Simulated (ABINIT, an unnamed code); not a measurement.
# PbSe (Clausthalite): Bethe-Salpeter spectra with ABINIT, part 2 of 3

Aim: follow the lowest exciton of PbSe (Clausthalite) as the mesh is refined.

ABINIT 10.8.3 and the unnamed code; PBE and many-body steps on it, plane waves. Known limits of the many-body steps: not at the basis limit; model gap, bands may invert with spin-orbit coupling; screening runs away on this mesh; no spin-orbit coupling; coarse k mesh; bindings not settled in the k mesh.

So far. Step 5 (Excitons): The lowest state lies at 0.395 eV, 0.008 eV under the direct gap. Step 6 (Triplet (no exchange term)): The lowest triplet lies at 0.374 eV; without spin-orbit coupling triplets are dark, so no spectrum is read.

## 7. Beyond Tamm-Dancoff

Level of this step: Bethe-Salpeter equation on PBE with a scissors shift, plane waves, norm-conserving pseudopotentials (ABINIT).

run.abi reads:

```
acell 3*1.0 Angstrom
rprim 
  -0.000000000000 3.060650000000 3.060650000000
  3.060650000000 0.000000000000 3.060650000000
  3.060650000000 3.060650000000 -0.000000000000
ntypat 2
znucl 82 34
natom 2
typat 1 2
xred 
  0.000000000000 0.000000000000 0.000000000000
  0.500000000000 0.500000000000 0.500000000000
pp_dirpath "pseudos"
pseudos "Pb.upf, Se.upf"
ecut 48
ngkpt 4 4 4
nshiftk 1
shiftk 0 0 0
kptopt 1
chksymbreak 0
istwfk *1
occopt 1
irdwfk 1
optdriver 99
bs_calctype 1
mbpt_sciss 0.107 eV
bs_loband 21
nband 26
bs_exchange_term 1
bs_coulomb_term 11
bs_coupling 1
bs_algorithm 1
bs_freq_mesh 0 4 0.05 eV
zcut 0.15 eV
ecuteps 4
ecutwfn 24
inclvkb 2
irdscr 1
indata_prefix "in"
outdata_prefix "out"
tmpdata_prefix "tmp"
```

Run with:

```bash
> OMP_NUM_THREADS=1 mpirun -n 8 abinit run.abi > log
```

Numbers of over 12 decimals in the logs are rounded to 6 here.

Output:

```text
.Version 10.8.3 of ABINIT. v10.8.2 released Aug 2026.

 Symmetries : space group Fm -3 m (#225); Bravais cF (face-center cubic)
[... echo of the input left out ...]
== DATASET  1 ==================================================================
-   mpi_nproc: 8, omp_nthreads: 1 (-1 if OMP is not activated)

--- !DatasetInfo
iteration_state: {dtset: 1, }
dimensions: {natom: 2, nkpt: 8, mband: 26, nsppol: 1, nspinor: 1, nspden: 1, mpw: 2200, }
cutoff_energies: {ecut:  24.0, pawecutdg:  -1.0, }
electrons: {nelect:   4.60000000E+01, charge:   0.00000000E+00, occopt:   1.00000000E+00, tsmear:   1.00000000E-02, }

 Exciton: Calculation of dielectric properties by solving the Bethe-Salpeter equation
 in frequency domain and reciprocal space on a transitions basis set.
 Based on a program developed by L. Reining, V. Olevano, F. Sottile,
 S. Albrecht, and G. Onida. Incorporated in ABINIT by M. Giantomassi.

.Using double precision arithmetic ; gwpc =  8

[... cell and pseudopotentials left out ...]
--------------------------------------------------------------------------------

 ==== K-mesh for the wavefunctions ====
 Number of points in the irreducible wedge :     8
[... list of points left out ...]
 Together with 48 symmetry operations and time-reversal symmetry
 yields    64 points in the full Brillouin Zone.

 ==== Q-mesh for the screening function ====
 Number of points in the irreducible wedge :     8
[... list of points left out ...]
 Together with 48 symmetry operations and time-reversal symmetry
 yields    64 points in the full Brillouin Zone.

 vcoul_init : cutoff-mode = AUXILIARY_FUNCTION
 q-points for optical limit:   1
     1)      0.000010    0.000020    0.000030
 setmesh: FFT mesh size selected  =    25x   25x   25
[...]
q = (  1.062924  0.000000  0.000000) [r.l.u.]
 q = (  0.000000  1.062924  0.000000) [r.l.u.]
 q = (  0.000000  0.000000  1.062924) [r.l.u.]
 q = (  0.000000  0.920519  0.920519) [r.l.u.]
 q = (  0.920519  0.000000  0.920519) [r.l.u.]
 q = (  0.920519  0.920519  0.000000) [r.l.u.]
 Number of electrons calculated from density =   45.7737; Expected =   46.0000
 average of density, n =  0.118290
 r_s =    1.2637
 omega_plasma =   33.1764 [eV]

. Writing resonant excitonic Hamiltonian on file out_BSR; file size=   0.00 [Gb].
. Writing coupling excitonic Hamiltonian on file out_BSC; file size=   0.00 [Gb].
. Direct diagonalization of the full excitonic Hamiltonian, Matrix size= 1152
. Using LAPACK sequential version to solve FHv = ev with H positive definite.
 First excitonic eigenvalue:    0.39 [eV].
 Last  excitonic eigenvalue:   10.69 [eV].

 GW  direct gap       0.40  0.00 [eV]
 EXC direct gap       0.39  0.00 [eV]
 EXC binding energy   0.01  0.00 [eV]

 Excitonic eigenvalues up to the GW energy gap [eV]
577 (  0.39  0.00)
578 (  0.40  0.00)
579 (  0.40  0.00)

 Macroscopic dielectric function:
 omega [eV] <KS_RPA_nlf>  <GW_RPA_nlf>  <BSE>
   0.0000 100.3400   0.0000  84.8285   0.0000  84.3342  -0.0000
   0.0500 100.6372  10.7629  85.2663   5.1935  84.7680   5.1551
   0.1000 101.0966  23.2537  86.5411  11.0403  86.0306  10.9591
[...]
0.4000   0.0255  60.3941  42.6050  92.0093  42.2637  90.8847
   0.4500  -3.9150  43.1869  12.9790  84.0049  13.1534  82.7791

 Writing KS-RPA macroscopic dielectric function without local fields to file: out_RPA_NLF_MDF
 Writing GW-RPA macroscopic dielectric function without local fields to file: out_GW_NLF_MDF
 Writing EXC Macroscopic dielectric function to file: out_EXC_MDF

== END DATASET(S) ==============================================================
================================================================================

 -outvars: echo values of variables after computation  --------
           etotal      0.0000000000E+00
            nband          26
             nkpt           8
          spgroup         225
 [... the other variables as echoed above ...]

 Calculation completed.
```

On 8 MPI ranks of Intel Xeon 6975P-C (Granite Rapids), shared host.

This step gave:

```
direct gap of the transition levels              : 0.4030 eV
transitions in the window                        : 576
lowest state                                     : 0.39 eV
binding of the lowest state below the direct gap : 0.01300 eV
Coulomb term of one mesh cell                    : 0.02472 eV
```

The binding is 0.53 times the screened Coulomb term of one mesh cell (0.02 eV), so it is not shown settled.

The lowest state lies at 0.390 eV, 0.013 eV under the direct gap.

## 8. Dielectric constant by perturbation theory

This step: unnamed code; DFT, PBE, linear response to an electric field, plane waves, PAW.

ε∞ sets how strongly the crystal screens. Perturbation theory gives it with local fields and without a sum over empty bands.

input.yaml reads:

```yaml
crystal:
  lattice:
    - [0.0, 3.06065, 3.06065]
    - [3.06065, 0.0, 3.06065]
    - [3.06065, 3.06065, 0.0]
  atoms:
    - { symbol: Pb, position: [0.0, 0.0, 0.0] }
    - { symbol: Se, position: [0.5, 0.5, 0.5] }
kpoints:
  mp_grid: { grid: [6, 6, 6] }
hamiltonian:
  xc: pbe
scf:
  occupations: { method: fixed }
dielectric: {}
```

Run with:

```bash
> dft run input.yaml --threads 8 --pin off --max-ram 18432MiB --backend cpu --events-out ev --progress --plain --runs-dir out
```

Output:

```text
Engine: dft, x86_64-unknown-linux-gnu
Pseudopotentials: kind: paw
Pseudopotential: Pb, paw, valence charge 14, recommended cutoff 420 eV (normal), Pb.paw
Pseudopotential: Se, paw, valence charge 16, recommended cutoff 420 eV (normal), Se.paw
Functional definition: PBE
  parameter kappa = 0.804
  parameter beta = 0.066725
  exchange = pbe_x(kappa = kappa, mu = beta*pi^2/3)
  correlation = pbe_c(beta = beta)
[...]
site 0:
         4.83989    0.00000    0.00000
        -0.00000    4.83989   -0.00000
         0.00000   -0.00000    4.83989
    site 1:
        -4.83989   -0.00000   -0.00000
         0.00000   -4.83989    0.00000
        -0.00000    0.00000   -4.83989
  Z* charge neutrality: 1.047e-3 e pre-enforcement
  solved inside a basis spanned on kpoints, on 10×10×10 k-points transformed towards the longest dipole: ε∞ is read to err by 8.9e-2, Z* by 3.6e-2 e (field_mesh: kpoints solves on kpoints); Z* is corrected for what the basis lacks
[key lines of the parts left out:]
SCF converged after 10 iterations
Free energy (F): -17376.605994 eV
Fermi energy:    9.032181 eV
```

Elapsed: 5.6 s, on 8 threads; peak memory 0.75 GiB; 34 s of CPU time.

The field response gives a mean ε∞ of 22.24, which the model screening below takes as its input.

## 9. Model screening

This step: ABINIT 10.8.3; Bethe-Salpeter equation on PBE with a scissors shift, plane waves, norm-conserving pseudopotentials.

run.abi: that of step 7 with these lines changed.

```diff
@@ -27,8 +27,8 @@
 bs_loband 21
-nband 26
+nband 27
 bs_exchange_term 1
-bs_coulomb_term 11
-bs_coupling 1
-bs_algorithm 1
-bs_freq_mesh 0 4 0.05 eV
+bs_coulomb_term 21
+bs_coupling 0
+bs_algorithm 2
+bs_freq_mesh 0 6 0.05 eV
 zcut 0.15 eV
@@ -37,3 +37,6 @@
 inclvkb 2
-irdscr 1
+mdf_epsinf 22.24
+irdden 1
+bs_haydock_niter 300
+bs_haydock_tol -0.02 0
 indata_prefix "in"
```

Run with:

```bash
> OMP_NUM_THREADS=1 mpirun -n 8 abinit run.abi > log
```

Output:

```text
.Version 10.8.3 of ABINIT. v10.8.2 released Aug 2026.

 Symmetries : space group Fm -3 m (#225); Bravais cF (face-center cubic)
[... echo of the input left out ...]
== DATASET  1 ==================================================================
-   mpi_nproc: 8, omp_nthreads: 1 (-1 if OMP is not activated)

--- !DatasetInfo
iteration_state: {dtset: 1, }
dimensions: {natom: 2, nkpt: 8, mband: 27, nsppol: 1, nspinor: 1, nspden: 1, mpw: 2200, }
cutoff_energies: {ecut:  24.0, pawecutdg:  -1.0, }
[...]
0.0500 100.9504  10.7629  85.5755   5.1936  99.9772   9.6564
   0.1000 101.4098  23.2538  86.8503  11.0405 100.8240  20.8301
[...]
0.4000   0.3394  60.3947  42.9148  92.0099   3.1248  68.8349
   0.4500  -3.6008  43.1875  13.2890  84.0056  -4.0119  49.8674

== END DATASET(S) ==============================================================
================================================================================

 -outvars: echo values of variables after computation  --------
           etotal      0.0000000000E+00
            nband          27
             nkpt           8
          spgroup         225
 [... the other variables as echoed above ...]

 Calculation completed.
```

This step gave:

```yaml
direct_gap_of_the_transition_levels: 0.4030 eV
transitions_in_the_window: 768
coulomb_term_of_one_mesh_cell: 0.1192 eV
```

Mean over the three Cartesian directions of q; broadening 0.15 eV; transition window only. Limits: finite bands, cutoff and mesh; no spin-orbit coupling; exciton not shown settled in the k mesh. The ε₂ by photon energy; read off at these points:

```tsv
photon energy (eV)	BSE	no electron-hole interaction	Kohn-Sham, no shift
0.00	0	0	0
0.20	54.1	28.2	59.6
0.30	90.6	60.6	89.4
0.40	68.8	92.0	60.4
0.60	19.4	33.6	17.1
0.80	8.65	11.9	7.87
1.00	6.50	6.99	6.02
1.20	7.93	6.57	7.39
1.40	15.3	9.66	14.1
1.60	47.0	22.7	43.2
1.70	72.9	41.5	68.0
1.75	72.4	55.3	68.8
1.80	61.3	67.1	59.5
1.85	47.3	69.5	46.4
2.00	24.0	36.7	23.1
2.20	20.8	20.3	17.9
2.40	14.4	14.3	13.5
2.60	26.2	16.5	25.9
2.80	33.7	34.7	34.7
2.95	43.2	36.8	46.8
3.00	40.8	41.7	46.2
3.20	22.9	36.8	27.2
3.40	10.3	17.7	11.1
3.60	7.53	8.73	8.31
3.80	12.5	10.1	13.5
4.00	11.3	14.3	13.2
4.20	5.13	9.88	6.13
4.40	3.39	4.63	4.23
4.60	5.21	5.02	6.91
4.80	3.68	6.26	3.84
5.00	2.08	2.73	2.20
5.20	2.01	2.06	2.09
5.40	3.37	2.50	3.67
5.60	3.20	4.43	3.63
5.80	3.76	3.58	4.12
```

## 10. Empty states on the mesh, 6×6×6 mesh, 37 bands

This step: DFT, PBE, plane waves, norm-conserving pseudopotentials.

run.abi reads:

```
acell 3*1.0 Angstrom
rprim 
  -0.000000000000 3.060650000000 3.060650000000
  3.060650000000 0.000000000000 3.060650000000
  3.060650000000 3.060650000000 -0.000000000000
ntypat 2
znucl 82 34
natom 2
typat 1 2
xred 
  0.000000000000 0.000000000000 0.000000000000
  0.500000000000 0.500000000000 0.500000000000
pp_dirpath "pseudos"
pseudos "Pb.upf, Se.upf"
ecut 48
ngkpt 6 6 6
nshiftk 1
shiftk 0.11 0.21 0.31
kptopt 3
chksymbreak 0
iscf -2
irdden 1
istwfk *1
nband 37
nbdbuf 4
tolwfr 1e-09
nstep 60
prtvol 0
indata_prefix "in"
outdata_prefix "out"
tmpdata_prefix "tmp"
```

Output:

```text
.Version 10.8.3 of ABINIT. v10.8.2 released Aug 2026.

 Symmetries : space group Fm -3 m (#225); Bravais cF (face-center cubic)
[... echo of the input left out ...]
== DATASET  1 ==================================================================
-   mpi_nproc: 8, omp_nthreads: 1 (-1 if OMP is not activated)

--- !DatasetInfo
iteration_state: {dtset: 1, }
dimensions: {natom: 2, nkpt: 216, mband: 37, nsppol: 1, nspinor: 1, nspden: 1, mpw: 6166, }
cutoff_energies: {ecut:  48.0, pawecutdg:  -1.0, }
[...]
-0.35430   -0.35427   -0.23464    0.03066    0.19464    0.19544    0.19811    0.42787
   0.43450    0.43656    0.50072    0.50677    0.50839    0.57249    0.57743    0.59796
   0.60422    0.98966    0.99515    0.99636    1.03368
 prteigrs : prtvol=0 or 1, do not print more k-points.

== END DATASET(S) ==============================================================
================================================================================

 -outvars: echo values of variables after computation  --------
            nband          37
             nkpt         216
          spgroup         225
 [... the other variables as echoed above ...]

 Calculation completed.
```

Numbers from this step:

| Quantity | Value |
| --- | --- |
| gap | 0.5758 eV |
| k of the valence top | -0.4817, -0.465, -0.4483 |
| k of the conduction bottom | -0.4817, -0.465, -0.4483 |
| least direct gap | 0.5758 eV |
| k points computed | 216 |
| lowest point of the top converged band, above the valence top | 9.384 eV |

On this mesh the gap is 0.576 eV.

## 11. Denser, shifted k mesh (6×6×6)

This step: Bethe-Salpeter equation on PBE with a scissors shift, plane waves, norm-conserving pseudopotentials.

run.abi: that of step 10 with these lines changed.

```diff
@@ -20,10 +20,23 @@
 chksymbreak 0
-iscf -2
+istwfk *1
+occopt 1
+irdwfk 1
+optdriver 99
+bs_calctype 1
+mbpt_sciss 0.107 eV
+bs_loband 21
+nband 27
+bs_exchange_term 1
+bs_coulomb_term 21
+bs_coupling 0
+bs_algorithm 2
+bs_freq_mesh 0 7 0.05 eV
+zcut 0.15 eV
+ecuteps 3
+ecutwfn 24
+inclvkb 2
+mdf_epsinf 22.24
 irdden 1
-istwfk *1
-nband 37
-nbdbuf 4
-tolwfr 1e-09
-nstep 60
-prtvol 0
+bs_haydock_niter 300
+bs_haydock_tol -0.02 0
 indata_prefix "in"
```

Output:

```text
.Version 10.8.3 of ABINIT. v10.8.2 released Aug 2026.

 Symmetries : space group Fm -3 m (#225); Bravais cF (face-center cubic)
[... echo of the input left out ...]
== DATASET  1 ==================================================================
-   mpi_nproc: 8, omp_nthreads: 1 (-1 if OMP is not activated)

--- !DatasetInfo
iteration_state: {dtset: 1, }
dimensions: {natom: 2, nkpt: 216, mband: 27, nsppol: 1, nspinor: 1, nspden: 1, mpw: 2193, }
cutoff_energies: {ecut:  24.0, pawecutdg:  -1.0, }
[...]
0.0500  22.9455   0.1864  21.7074   0.1291  23.2869   0.1742
   0.1000  23.0223   0.3829  21.7644   0.2631  23.3608   0.3566
[...]
0.4000  24.5871   2.9004  23.0398   1.6463  24.9538   2.5042
   0.4500  24.8162   3.9889  23.4241   2.1600  25.3261   3.3977

== END DATASET(S) ==============================================================
================================================================================

 -outvars: echo values of variables after computation  --------
           etotal      0.0000000000E+00
            nband          27
             nkpt         216
          spgroup         225
 [... the other variables as echoed above ...]

 Calculation completed.
```

This step gave:

| Quantity | Value |
| --- | --- |
| direct gap of the transition levels | 0.6827 eV |
| transitions in the window | 2592 |
| Coulomb term of one mesh cell | 0.07949 eV |

Mean over the three Cartesian directions of q; broadening 0.15 eV; transition window only. Limits: finite bands, cutoff and mesh; no spin-orbit coupling; exciton not shown settled in the k mesh. The ε₂ by photon energy; read off at these points:

```tsv
photon energy (eV)	BSE	no electron-hole interaction	Kohn-Sham, no shift
0.000	0	0	0
0.250	1.05	0.749	1.16
0.500	4.57	2.84	5.33
0.650	8.04	6.68	7.26
0.750	6.11	7.44	4.87
1.000	3.11	3.06	2.82
1.250	4.96	3.54	4.95
1.500	13.0	9.19	11.8
1.750	20.2	14.5	18.3
1.950	29.5	22.5	25.4
2.000	29.3	24.5	24.6
2.250	26.5	20.9	23.6
2.500	44.5	34.3	41.4
2.550	44.8	38.5	42.5
2.600	43.9	41.2	42.6
2.700	40.7	42.6	41.5
2.750	38.7	42.3	40.2
3.000	22.5	31.4	24.9
3.250	15.9	21.2	18.4
3.500	12.1	15.9	14.2
3.750	9.34	12.1	11.1
4.000	7.31	9.37	8.70
4.250	5.92	7.75	7.16
4.500	4.67	6.13	5.57
4.750	4.12	5.27	4.97
5.000	3.06	4.17	3.52
5.250	2.72	3.29	3.26
5.500	2.97	3.40	3.40
5.750	3.01	3.24	3.25
6.000	2.89	3.08	2.95
6.250	2.48	2.64	2.55
6.500	2.61	2.66	2.67
6.750	3.11	2.95	3.09
```

## 12. Empty states on the mesh, 8×8×8 mesh, 37 bands

This step: DFT, PBE, plane waves, norm-conserving pseudopotentials.

run.abi reads:

```
acell 3*1.0 Angstrom
rprim 
  -0.000000000000 3.060650000000 3.060650000000
  3.060650000000 0.000000000000 3.060650000000
  3.060650000000 3.060650000000 -0.000000000000
ntypat 2
znucl 82 34
natom 2
typat 1 2
xred 
  0.000000000000 0.000000000000 0.000000000000
  0.500000000000 0.500000000000 0.500000000000
pp_dirpath "pseudos"
pseudos "Pb.upf, Se.upf"
ecut 48
ngkpt 8 8 8
nshiftk 1
shiftk 0.11 0.21 0.31
kptopt 3
chksymbreak 0
iscf -2
irdden 1
istwfk *1
nband 37
nbdbuf 4
tolwfr 1e-09
nstep 60
prtvol 0
indata_prefix "in"
outdata_prefix "out"
tmpdata_prefix "tmp"
```

Output:

```text
.Version 10.8.3 of ABINIT. v10.8.2 released Aug 2026.

 Symmetries : space group Fm -3 m (#225); Bravais cF (face-center cubic)
[... echo of the input left out ...]
== DATASET  1 ==================================================================
-   mpi_nproc: 8, omp_nthreads: 1 (-1 if OMP is not activated)

--- !DatasetInfo
iteration_state: {dtset: 1, }
dimensions: {natom: 2, nkpt: 512, mband: 37, nsppol: 1, nspinor: 1, nspden: 1, mpw: 6168, }
cutoff_energies: {ecut:  48.0, pawecutdg:  -1.0, }
[...]
-0.35429   -0.35427   -0.23489    0.03151    0.19500    0.19545    0.19697    0.43198
   0.43587    0.43705    0.50224    0.50577    0.50674    0.56943    0.57536    0.59706
   0.60056    0.99433    0.99736    0.99805    1.03593
 prteigrs : prtvol=0 or 1, do not print more k-points.

== END DATASET(S) ==============================================================
================================================================================

 -outvars: echo values of variables after computation  --------
            nband          37
             nkpt         512
          spgroup         225
 [... the other variables as echoed above ...]

 Calculation completed.
```

Numbers from this step:

```
gap                                                           : 0.4759 eV
k of the valence top                                          : -0.4862, -0.4737, -0.4612
k of the conduction bottom                                    : -0.4862, -0.4737, -0.4612
least direct gap                                              : 0.4759 eV
k points computed                                             : 512
lowest point of the top converged band, above the valence top : 9.236 eV
```

On this mesh the gap is 0.476 eV.

## 13. Denser, shifted k mesh (8×8×8)

This step: Bethe-Salpeter equation on PBE with a scissors shift, plane waves, norm-conserving pseudopotentials.

run.abi: that of step 12 with these lines changed.

```diff
@@ -20,10 +20,23 @@
 chksymbreak 0
-iscf -2
+istwfk *1
+occopt 1
+irdwfk 1
+optdriver 99
+bs_calctype 1
+mbpt_sciss 0.107 eV
+bs_loband 21
+nband 27
+bs_exchange_term 1
+bs_coulomb_term 21
+bs_coupling 0
+bs_algorithm 2
+bs_freq_mesh 0 7 0.05 eV
+zcut 0.15 eV
+ecuteps 3
+ecutwfn 24
+inclvkb 2
+mdf_epsinf 22.24
 irdden 1
-istwfk *1
-nband 37
-nbdbuf 4
-tolwfr 1e-09
-nstep 60
-prtvol 0
+bs_haydock_niter 300
+bs_haydock_tol -0.02 0
 indata_prefix "in"
```

Output:

```text
.Version 10.8.3 of ABINIT. v10.8.2 released Aug 2026.

 Symmetries : space group Fm -3 m (#225); Bravais cF (face-center cubic)
[... echo of the input left out ...]
== DATASET  1 ==================================================================
-   mpi_nproc: 8, omp_nthreads: 1 (-1 if OMP is not activated)

--- !DatasetInfo
iteration_state: {dtset: 1, }
dimensions: {natom: 2, nkpt: 512, mband: 27, nsppol: 1, nspinor: 1, nspden: 1, mpw: 2194, }
cutoff_energies: {ecut:  24.0, pawecutdg:  -1.0, }
[...]
0.0500  22.4836   0.1873  21.3127   0.1245  22.7618   0.1638
   0.1000  22.5538   0.3878  21.3656   0.2549  22.8280   0.3370
[...]
0.4000  23.2671   3.3242  22.4492   1.8025  23.9664   2.6468
   0.4500  22.6618   4.2008  22.6414   2.4450  23.8822   3.5701

== END DATASET(S) ==============================================================
================================================================================

 -outvars: echo values of variables after computation  --------
           etotal      0.0000000000E+00
            nband          27
             nkpt         512
          spgroup         225
 [... the other variables as echoed above ...]

 Calculation completed.
```

This step gave:

* direct gap of the transition levels: 0.5829 eV
* transitions in the window: 6144
* Coulomb term of one mesh cell: 0.05961 eV

Mean over the three Cartesian directions of q; broadening 0.15 eV; transition window only. Limits: finite bands, cutoff and mesh; no spin-orbit coupling; exciton not shown settled in the k mesh. The ε₂ by photon energy; read off at these points:

```tsv
photon energy (eV)	BSE	no electron-hole interaction	Kohn-Sham, no shift
0.000	0	0	0
0.250	1.04	0.756	1.25
0.500	4.44	3.26	4.52
0.750	2.72	2.99	2.29
1.000	3.26	2.56	3.38
1.250	8.01	5.96	7.74
1.500	12.6	9.55	11.7
1.750	17.3	13.7	15.5
2.000	24.7	19.6	20.8
2.250	36.3	25.5	32.7
2.500	48.9	41.4	46.4
2.600	45.5	46.3	44.1
2.750	35.3	42.1	36.6
3.000	20.5	28.1	22.3
3.250	13.4	17.4	15.8
3.500	12.5	15.2	14.8
3.750	10.7	13.7	12.7
4.000	7.71	10.8	9.02
4.250	5.51	7.39	6.68
4.500	4.76	6.08	5.85
4.750	4.09	5.35	4.83
5.000	3.43	4.32	3.93
5.250	2.92	3.49	3.30
5.500	2.78	3.17	3.13
5.750	2.69	2.97	2.89
6.000	2.73	2.92	2.86
6.250	2.69	2.78	2.79
6.500	2.90	2.87	2.95
6.750	2.98	2.92	2.98
```

(Continued in part 3 of 3.)

[Paths, hosts, dates, memory and timing lines, banners, echoed tables and standing remarks are left out of the program output.]

[Logs are printed without paths, hosts, clocks, repeated set-up lines and the standing remarks that a program may print on its own settings, such as how far it seeks lower states.]

[Runs of the session that timed out or met a known fault of the program may be left out.]

[Hosts, paths, dates, database ids (printed as entryN), source tags and the programs' standing remarks are cut or masked in the printed files.]

[G0W0 gaps are taken among the corrected bands and points alone; a level outside them can change the order at an edge.]

[Where the unnamed code stands beside ABINIT at settings called matched, ABINIT's density can come from a denser mesh and the files from another edition; pairs whose starting gaps differed by over 0.03 eV were left out, so agreement reads better than it is.]
